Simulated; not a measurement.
# Band gap of As2S3 (layers cut from the bulk crystal) from density functionals to GW

Aim: the gap of As2S3 (layers cut from the bulk crystal) at several levels of theory on one structure, with the time that each takes.

Method: density functionals, hybrids and G0W0, plane waves, PAW.

## Step 1: Set-up

The cell holds 10 atoms: 6 S and 4 As. Its edges and angles: a = 5.867 Å, b = 8.612 Å, c = 28.300 Å, α = 90.0°, β = 90.0°, γ = 90.0°. It derives from As2S3. Vacuum lies along c.

The structure was relaxed with PBE-D3(BJ). At the settings of the band run the largest force is still 0.06 eV/Å. The runs that relaxed it are not among those shown. The Coulomb interaction is cut off across the vacuum.

The logs state that the PAW files were generated under PBE.

## Step 2: PBE on the 4×2×1 mesh

Levels along a band path and on the mesh show where this functional puts the band edges.

This step: DFT, PBE, plane waves, PAW; PAW set soft_1.

The input, input.yaml:

```yaml
crystal:
  lattice:
    - [5.8670949069, -0.0055456999, 0.0]
    - [0.0131531213, 8.6120453409, 0.0]
    - [0.0, 0.0, 28.3]
  atoms:
    - { symbol: S, position: [0.3059733602, 0.7711506235, 0.4548372078] }
    - { symbol: S, position: [0.0618591144, 0.270539523, 0.4552225874] }
    - { symbol: As, position: [0.9578112768, 0.8769933328, 0.4720284003] }
    - { symbol: As, position: [0.4099828335, 0.376512334, 0.4722576908] }
    - { symbol: S, position: [0.8056826654, 0.6475102127, 0.4987652584] }
    - { symbol: S, position: [0.5620317576, 0.1475689086, 0.4995567702] }
    - { symbol: As, position: [0.4656035102, 0.7323182814, 0.5275858477] }
    - { symbol: As, position: [0.9030887977, 0.2315797138, 0.5280450247] }
    - { symbol: S, position: [0.0153490703, 0.9834420927, 0.5451627922] }
    - { symbol: S, position: [0.3521391439, 0.4848432675, 0.5451068032] }
  periodic: [true, true, false]
kpoints:
  mp_grid: { grid: [4, 2, 1] }
  band_path:
    path: [[0, 0, 0], [0.5, 0, 0], [0.5, 0.5, 0], [0, 0.5, 0], [0, 0, 0]]
    npoints: 10
hamiltonian:
  xc: pbe
  pseudopotentials: { kind: paw, paw: { folder: soft_1 } }
scf:
  occupations: { method: fermi_dirac, width: 0.02 }
  n_extra_bands: 7
output:
  eigenvalues: true
  forces: true
  stress: true
  write_density: true
  write_potential: true
  elf: true
  volumetric_format: npy
```

Launch:

```console
$ dft run input.yaml --threads 4 --pin off --max-ram 17510MiB --backend cpu --events-out ev --progress --plain --runs-dir out
```

Numbers of over 12 decimals in the logs are rounded to 6 here.

Output:

```text
scf.n_extra_bands = 7 over 48 filled bands (N_el = 96.0): the run solves 55 bands
Engine: dft, aarch64-unknown-linux-gnu
Pseudopotentials: kind: paw
Pseudopotential: S, paw, valence charge 6, recommended cutoff 420 eV (normal), soft_1/S.paw
Pseudopotential: As, paw, valence charge 15, recommended cutoff 420 eV (normal), soft_1/As.paw
Functional definition: PBE
  parameter kappa = 0.804
  parameter beta = 0.066725
  exchange = pbe_x(kappa = kappa, mu = beta*pi^2/3)
  correlation = pbe_c(beta = beta)
Crystal: 10 atoms, lattice volume = 1429.936 Å³
Basis set: ecut = 420 eV, 27981 PW (Γ), exchange–correlation on 80×120×384 points (8 copies of the dense FFT grid, shifted against one another)
Bands: 55, of which v1, the nominal top of the filled ones, is band 48 counted from 1 (47 counted from 0)
Symmetry: 1 space group operations
Space group: P1 (ITA 1), of the structure as read, at distance tolerance 1.1e-4 Å
k-points: 6 of 8 (time reversal used)
Non-local potential: S, projectors of the file, l = 0: 2, l = 1: 2, l = 2: 1
Non-local potential: As, projectors of the file, l = 0: 2, l = 1: 2, l = 2: 3, l = 3: 1
PAW form: soft (Blöchl's): semilocal exchange-correlation on the pseudo side does not see the compensation charge
PAW one-centre angular grid: S, 110 points (default); XC on 64 Gauss nodes
PAW one-centre angular grid: As, 590 points (default); XC on 64 Gauss nodes
Initial density: superposition of atomic densities (neutral atoms: chi_scale 0, normalization atom)
Initial wavefunctions: pseudopotential atomic-orbital guess
Functional: x = pbe(κ = 0.804, μ = 0.219515), c = pbe(β = 0.066725)
SCF iter   1: F=—  HF=-24839.657139 eV  |F-HF|=—  |Δ(HF+E_count)|=         —  Δρ=1.69e-2  dr2=5.76e0  ethr=3.10e-3  ⟨swp⟩=10.7  Hψ=1732  notcnv=0
preconditioner: auto → Resta (q_TF=auto, 1.739 Å⁻¹)  ε∞=1.7  [insulator: Δε(μ)=2.775 eV  Ē_g=8.894 eV  σ=0.020 eV  W_gap=1.00  n_scr=132 (ndim 8)  ℏωp=7.3 eV  f_vac=0.784  D(μ)=0.00/eV (n_scr^D=0)  ε∞_Penn≈1.7  vacuum switching on, ρ_ref=5.7e-3 e/Å³]
SCF iter   2: F=—  HF=-24838.316632 eV  |F-HF|=—  |Δ(HF+E_count)|=    1.34e0  Δρ=7.81e-3  dr2=7.27e-1  ethr=3.10e-3  ⟨swp⟩=3.5  Hψ=602  notcnv=0  defer=16
SCF iter   3: F=—  HF=-24838.189223 eV  |F-HF|=—  |Δ(HF+E_count)|=   1.27e-1  Δρ=3.73e-3  dr2=1.35e-1  ethr=7.57e-4  ⟨swp⟩=3.8  Hψ=738  notcnv=0  defer=16
SCF iter   4: F=—  HF=-24838.182304 eV  |F-HF|=—  |Δ(HF+E_count)|=   6.92e-3  Δρ=1.46e-3  dr2=2.36e-2  ethr=1.40e-4  ⟨swp⟩=2.8  Hψ=483  notcnv=0  defer=16
SCF iter   5: F=—  HF=-24838.180498 eV  |F-HF|=—  |Δ(HF+E_count)|=   1.81e-3  Δρ=3.62e-4  dr2=5.87e-3  ethr=2.46e-5  ⟨swp⟩=3.7  Hψ=669  notcnv=0  defer=16
SCF iter   6: F=—  HF=-24838.179902 eV  |F-HF|=—  |Δ(HF+E_count)|=   5.96e-4  Δρ=1.16e-4  dr2=2.02e-4  ethr=6.11e-6  ⟨swp⟩=2.3  Hψ=459  notcnv=0  defer=16
SCF iter   7: F=—  HF=-24838.179979 eV  |F-HF|=—  |Δ(HF+E_count)|=   7.71e-5  Δρ=4.57e-5  dr2=3.39e-5  ethr=2.11e-7  ⟨swp⟩=3.0  Hψ=606  notcnv=0  defer=16
SCF iter   8: F=—  HF=-24838.179957 eV  |F-HF|=—  |Δ(HF+E_count)|=   2.18e-5  Δρ=1.55e-5  dr2=3.55e-6  ethr=3.53e-8  ⟨swp⟩=3.5  Hψ=627  notcnv=0  defer=16
SCF iter   9: F=—  HF=-24838.179958 eV  |F-HF|=—  |Δ(HF+E_count)|=   1.62e-6  Δρ=4.89e-6  dr2=5.99e-7  ethr=3.70e-9  ⟨swp⟩=2.7  Hψ=615  notcnv=0  defer=16
SCF iter  10: F=-24838.179959 eV  HF=-24838.179958 eV  |F-HF|=5.71e-9  |Δ(HF+E_count)|=   2.97e-8  Δρ=2.02e-6  dr2=6.78e-8  ethr=1.04e-10  ⟨swp⟩=24.2  Hψ=3712  notcnv=0
SCF 1 converged in 10 iterations: F = -24838.179959 eV  dr2 = 6.78e-8
[...]
NSCF: frozen V_eff on 41 k-points
WARN: The output density's exchange-correlation potential varies sharply where the density is thin. Do not read a vacuum level from v_tot or v_xc, or from such a field of the output density. On a cell that repeats whose density bears no net charge and no dipole along the vacuum's axis use v_es (v_loc + v_h of the components); under efield.dipole_correction with no amplitude use v_es + v_field, which holds any externa [...]
SCF converged after 10 iterations
Free energy (F): -24838.179959 eV
Harris-Foulkes:  -24838.179958 eV  (|F-HF|=5.71e-9)
Internal energy: -24838.179959 eV  (E = F + TS)
E sigma→0 (E₀):  -24838.179959 eV
Fermi energy:    -4.524919 eV
--- Per-component energies (eV) ---
  E_band       = -2286.456776
  E_kinetic    = 1010.217919
  E_local      = -108149.244201  (includes V_loc(G=0)·N_el)
  E_nonlocal   = -1360.388230
  E_hartree    = 53752.141807
  E_xc         = -807.806591
  E_vxc        = -780.887397  (∫ρ·V_xc dr)
  E_paw        = -11706.537030  (= ΣΔE_a)
  E_vpaw       = -510.442673  (= ΣTr[D̂ρ^β])
  E_aug_tail   = -0.000027  (compensation charges beyond the density's cutoff)
  E_ewald      = 42423.436395
  E_smearing   = -0.000000  (= −TS)
  E_closure    = -0.000000  (closes the sum)
  Σ components = -24838.179959   (vs F -24838.179959, Δ=0.00e0)
--- Forces (eV/Å), atoms counted from 1 ---
  atom   1  S     -0.00837297    -0.00187710    -0.05769434
  atom   2  S      0.00819384    -0.00100784    -0.05840406
  atom   3  As     0.00348840    -0.00466901    -0.03515779
  atom   4  As    -0.00322277    -0.00559835    -0.03405808
  atom   5  S     -0.01909191     0.01875194    -0.00156170
  atom   6  S      0.01954231     0.01994005    -0.00277309
  atom   7  As     0.00132565    -0.01666818     0.03569164
  atom   8  As    -0.00270324    -0.01773423     0.03595722
  atom   9  S     -0.00886878     0.00443632     0.05915330
  atom  10  S      0.00971149     0.00434001     0.05883296
  max |Σ_I F_I| component: 8.64e-5 eV/Å
--- 2D stress c σ (N/m, compression-positive) ---
        0.635229      -0.000160       0.000000
       -0.000160       0.637699       0.000000
        0.000000       0.000000       0.000000
  P = ½ c Tr σ = 0.6365 N/m
--- Band table (eV; the first three rows and the last of 6) ---
  k-point 0: bands = [... 44 lower, -6.6354, -6.4013, -5.9744, -5.7945, -3.1892, -2.9991, -2.7900, -2.6526, ... 3 higher]
  k-point 1: bands = [... 44 lower, -6.2229, -6.2184, -5.9322, -5.9266, -3.1342, -3.1266, -2.7918, -2.7866, ... 3 higher]
  k-point 2: bands = [... 44 lower, -6.6548, -6.3075, -6.0230, -5.6252, -3.2968, -3.0603, -2.8771, -2.5701, ... 3 higher]
  k-point 5: bands = [... 44 lower, -6.6154, -6.6148, -6.0162, -6.0124, -3.2999, -3.2945, -2.9448, -2.9419, ... 3 higher]
```

The job ended after 70 s (4 threads of Arm Neoverse V1, shared host; peak memory 3.3 GiB).

Reading the cycles: dr2 is the Hartree energy of the density residual (eV), the measure of convergence; HF is the Harris–Foulkes estimate of the energy, which meets the free energy F at convergence.

Numbers from this step:

```
filled bands                    : 48
gap                             : 2.175 eV
valence top at                  : k = (0.300, 0.000, 0.000)
conduction bottom at            : X
least direct gap                : 2.210 eV
cell height                     : 28.3 Å
thickness between outer atoms   : 2.556 Å
ionisation potential (top face) : 5.604 eV
electron affinity (top face)    : 3.429 eV
```

Over mesh and path the gap is 2.175 eV, from k = (0.300, 0.000, 0.000) to k = (0.500, 0.000, 0.000). The least direct gap found is 2.210 eV, at k = (0.500, 0.000, 0.000). On the 4×2×1 mesh alone the same run gives 2.184 eV, so that mesh misses an edge of PBE: 2.184 − 2.175 = +0.009 eV. The program's warnings for this run: xc potential rough in thin density.

## Step 3: r2SCAN on the 4×2×1 mesh

r2SCAN is a meta-GGA: it depends on the kinetic-energy density as well as on the density and its gradient.

This step: DFT, r2SCAN, plane waves, PAW; PAW set soft_1.

input.yaml: that of step 2 with these lines changed.

```diff
@@ -20,9 +20,14 @@
   band_path:
-    path: [[0, 0, 0], [0.5, 0, 0], [0.5, 0.5, 0], [0, 0.5, 0], [0, 0, 0]]
-    npoints: 10
+    path:
+      - [0.0, 0.0, 0.0]
+      - [0.5, 0.0, 0.0]
+      - [0.5, 0.5, 0.0]
+      - [0.0, 0.5, 0.0]
+      - [0.3, 0.0, 0.0]
+    npoints: 1
 hamiltonian:
-  xc: pbe
+  xc: r2scan
   pseudopotentials: { kind: paw, paw: { folder: soft_1 } }
 scf:
-  occupations: { method: fermi_dirac, width: 0.02 }
+  occupations: { method: fixed }
   n_extra_bands: 7
@@ -32,5 +37 @@
   stress: true
-  write_density: true
-  write_potential: true
-  elf: true
-  volumetric_format: npy
```

Output:

```text
[...]
Crystal: 10 atoms, lattice volume = 1429.936 Å³
Basis set: ecut = 500 eV, 36267 PW (Γ), exchange–correlation on 180×256×864 points (64 copies of the dense FFT grid, shifted against one another)
Bands: 55, of which v1, the nominal top of the filled ones, is band 48 counted from 1 (47 counted from 0)
Symmetry: 1 space group operations
[...]
k-points: 6 of 8 (time reversal used)
[...]
SCF iter   1: F=—  HF=-24895.253291 eV  |F-HF|=—  |Δ(HF+E_count)|=         —  Δρ=1.62e-2  dr2=4.74e0  dr2_τ=1.33e-1  ethr=3.10e-3  ⟨swp⟩=7.8  Hψ=1470  notcnv=0  defer=28
[...]
SCF iter  10: F=-24894.565490 eV  HF=-24894.565490 eV  |F-HF|=4.94e-8  |Δ(HF+E_count)|=   1.49e-8  Δρ=1.53e-6  dr2=5.32e-8  dr2_τ=2.52e-9  ethr=1.04e-10  ⟨swp⟩=18.7  Hψ=2155  notcnv=0
SCF 1 converged in 10 iterations: F = -24894.565490 eV  dr2 = 5.32e-8
[...]
atom   5  S     -0.10366437     0.30092233     0.01555895
  atom   6  S      0.10461601     0.30093148     0.01050161
  atom   7  As     0.06652333    -0.28233572    -0.22048306
  atom   8  As    -0.07007183    -0.28184947    -0.22053163
  atom   9  S     -0.10793804     0.14580668    -0.26142570
  atom  10  S      0.11098077     0.14354221    -0.26221772
  max |Σ_I F_I| component: 5.42e-5 eV/Å
--- 2D stress c σ (N/m, compression-positive) ---
       -0.217534      -0.000243       0.000000
       -0.000243      -0.196632       0.000000
        0.000000       0.000000       0.000000
  P = ½ c Tr σ = -0.2071 N/m
--- Band table (eV; the first three rows and the last of 6) ---
  k-point 0: bands = [... 44 lower, -6.9259, -6.6803, -6.2369, -6.0350, -3.1335, -2.9548, -2.7588, -2.5655, ... 3 higher]
  k-point 1: bands = [... 44 lower, -6.5021, -6.4973, -6.1871, -6.1813, -3.0801, -3.0716, -2.7146, -2.7091, ... 3 higher]
  k-point 2: bands = [... 44 lower, -6.9471, -6.5827, -6.2958, -5.8726, -3.2434, -3.0061, -2.7960, -2.5136, ... 3 higher]
  k-point 5: bands = [... 44 lower, -6.9026, -6.9018, -6.2814, -6.2778, -3.2353, -3.2295, -2.8931, -2.8897, ... 3 higher]
[key lines of the parts left out:]
SCF converged after 10 iterations
Free energy (F): -24894.565490 eV
Fermi energy:    -5.872577 eV
```

It took 61 s on 4 threads; peak memory 3.9 GiB.

Numbers from this step:

```yaml
gap: 2.467 eV
valence_top_at: k = (0.300, 0.000, 0.000)
conduction_bottom_at: X
least_direct_gap: 2.501 eV
cell_height: 28.30 Å
thickness_between_outer_atoms: 2.556 Å
ionisation_potential_top_face: 5.851 eV
electron_affinity_top_face: 3.383 eV
```

Over mesh and listed points the gap is 2.467 eV, from k = (0.300, 0.000, 0.000) to k = (0.500, 0.000, 0.000). The least direct gap found is 2.501 eV, at k = (0.500, 0.000, 0.000). On the 4×2×1 mesh alone the same run gives 2.476 eV, so that mesh misses an edge of r2SCAN: 2.476 − 2.467 = +0.009 eV. r2SCAN against PBE: 2.467 − 2.175 = +0.292 eV. The runs also differ in plane-wave cutoff (420 eV and 500 eV), so how much of this comes from the functional alone is not known.

## Step 4: HSE06 on the 2×2×1 mesh

HSE06 mixes in a quarter of exact exchange at short range.

This step: DFT, HSE06, plane waves, PAW; PAW set soft_1.

input.yaml: that of step 3 with these lines changed.

```diff
@@ -18,3 +18,3 @@
 kpoints:
-  mp_grid: { grid: [4, 2, 1] }
+  mp_grid: { grid: [2, 2, 1] }
   band_path:
@@ -28,3 +28,3 @@
 hamiltonian:
-  xc: r2scan
+  xc: hse06
   pseudopotentials: { kind: paw, paw: { folder: soft_1 } }
@@ -33,5 +33,4 @@
   n_extra_bands: 7
+  convergence: { dr2_threshold: 1.0e-10 }
 output:
   eigenvalues: true
-  forces: true
-  stress: true
```

Output:

```text
[...]
davidson cushion auto → on  (no smearing: the cushion is to keep the highest requested band from converging to the state above it; pin scf.eigensolver.cushion to override)
Crystal: 10 atoms, lattice volume = 1429.936 Å³
Basis set: ecut = 420 eV, 27981 PW (Γ)
Bands: 55, of which v1, the nominal top of the filled ones, is band 48 counted from 1 (47 counted from 0)
Symmetry: 1 space group operations
[...]
k-points: 4
[...]
--- Band table (eV) ---
  k-point 0: bands = [... 44 lower, -7.3863, -7.1188, -6.6468, -6.3948, -2.8618, -2.6797, -2.4304, -2.2455, ... 3 higher]
  k-point 1: bands = [... 44 lower, -6.8929, -6.8879, -6.5654, -6.5586, -2.8063, -2.7978, -2.4223, -2.4163, ... 3 higher]
  k-point 2: bands = [... 44 lower, -7.3384, -7.0945, -6.7387, -6.3048, -3.0946, -2.7314, -2.5708, -2.2093, ... 3 higher]
  k-point 3: bands = [... 44 lower, -7.3206, -7.3176, -6.7138, -6.7108, -2.9663, -2.9611, -2.5944, -2.5910, ... 3 higher]
  the weakly bound empty levels are not read free of the cell's end (exact_exchange)
[key lines of the parts left out:]
Free energy (F): -24845.550230 eV
Fermi energy:    -6.304837 eV
```

Elapsed: 5 min, on 4 threads; peak memory 2.9 GiB.

This step gave:

```yaml
gap: 3.165 eV
valence_top_at: k = (0.300, 0.000, 0.000)
conduction_bottom_at: X
least_direct_gap: 3.210 eV
ionisation_potential_top_face: 6.248 eV
electron_affinity_top_face: 3.083 eV
exact_exchange_fraction: 0.25
```

Over mesh and listed points the gap is 3.165 eV, from k = (0.300, 0.000, 0.000) to k = (0.500, 0.000, 0.000). The least direct gap found is 3.210 eV, at k = (0.500, 0.000, 0.000). On the 2×2×1 mesh alone the same run gives 3.210 eV, so that mesh misses an edge of HSE06: 3.210 − 3.165 = +0.045 eV. HSE06 against PBE: 3.165 − 2.175 = +0.990 eV. The runs also differ in mesh (4×2×1 and 2×2×1), so how much of this comes from the functional alone is not known.

## Step 5: PBE0 on the 2×2×1 mesh

PBE0 mixes in a quarter of exact exchange at all distances.

This step: DFT, PBE0, plane waves, PAW; PAW set soft_1.

input.yaml: that of step 4 with these lines changed.

```diff
@@ -28,3 +28,3 @@
 hamiltonian:
-  xc: hse06
+  xc: pbe0
   pseudopotentials: { kind: paw, paw: { folder: soft_1 } }
@@ -33,3 +33,2 @@
   n_extra_bands: 7
-  convergence: { dr2_threshold: 1.0e-10 }
 output:
```

Output:

```text
[...]
Crystal: 10 atoms, lattice volume = 1429.936 Å³
Basis set: ecut = 420 eV, 27981 PW (Γ)
Bands: 55, of which v1, the nominal top of the filled ones, is band 48 counted from 1 (47 counted from 0)
Symmetry: 1 space group operations
[...]
k-points: 4
[...]
SCF iter   8: F=-24838.222903 eV  HF=-24838.222917 eV  |F-HF|=1.45e-5  |Δ(HF+E_count)|=   5.33e-5  Δρ=5.80e-5  dr2=2.74e-5  ethr=5.49e-7  ⟨swp⟩=4.0  Hψ=692  notcnv=0
[...]
--- Band table (eV) ---
  k-point 0: bands = [... 44 lower, -7.7719, -7.5051, -7.0259, -6.7662, -2.5042, -2.3218, -2.0674, -1.8869, ... 3 higher]
  k-point 1: bands = [... 44 lower, -7.2668, -7.2617, -6.9398, -6.9328, -2.4517, -2.4431, -2.0585, -2.0526, ... 3 higher]
  k-point 2: bands = [... 44 lower, -7.7180, -7.4657, -7.1186, -6.6802, -2.7339, -2.3773, -2.2136, -1.8459, ... 3 higher]
  k-point 3: bands = [... 44 lower, -7.7031, -7.7000, -7.0950, -7.0920, -2.6128, -2.6078, -2.2322, -2.2288, ... 3 higher]
  the weakly bound empty levels are not read free of the cell's end (exact_exchange)
[key lines of the parts left out:]
Free energy (F): -24846.583013 eV
Fermi energy:    -6.680240 eV
```

It took 4.9 min on 4 threads; peak memory 3.1 GiB; 19 min of CPU time.

Numbers from this step:

```yaml
gap: 3.890 eV
valence_top_at: k = (0.300, 0.000, 0.000)
conduction_bottom_at: X
least_direct_gap: 3.946 eV
ionisation_potential_top_face: 6.612 eV
electron_affinity_top_face: 2.722 eV
exact_exchange_fraction: 0.25
```

Over mesh and listed points the gap is 3.890 eV, from k = (0.300, 0.000, 0.000) to k = (0.500, 0.000, 0.000). The least direct gap found is 3.946 eV, at k = (0.500, 0.000, 0.000). On the 2×2×1 mesh alone the same run gives 3.946 eV, so that mesh misses an edge of PBE0: 3.946 − 3.890 = +0.056 eV. PBE0 against HSE06: 3.890 − 3.165 = +0.725 eV, with the same mesh, files and cutoff, and both edges at the same k points.

(Continued in part 2 of 2.)

[Paths, hosts, dates, memory and timing lines, banners, echoed tables and standing remarks are left out of the program output.]

[Logs are printed without paths, hosts, clocks, repeated set-up lines and the standing remarks that a program may print on its own settings, such as how far it seeks lower states.]

[Runs of the session that timed out or met a known fault of the program may be left out.]

[Cells called generated may have been cut or substituted from an entry of the Crystallography Open Database or the Materials Project.]

[Hosts, paths, dates, database ids (printed as entryN), source tags and the programs' standing remarks are cut or masked in the printed files.]
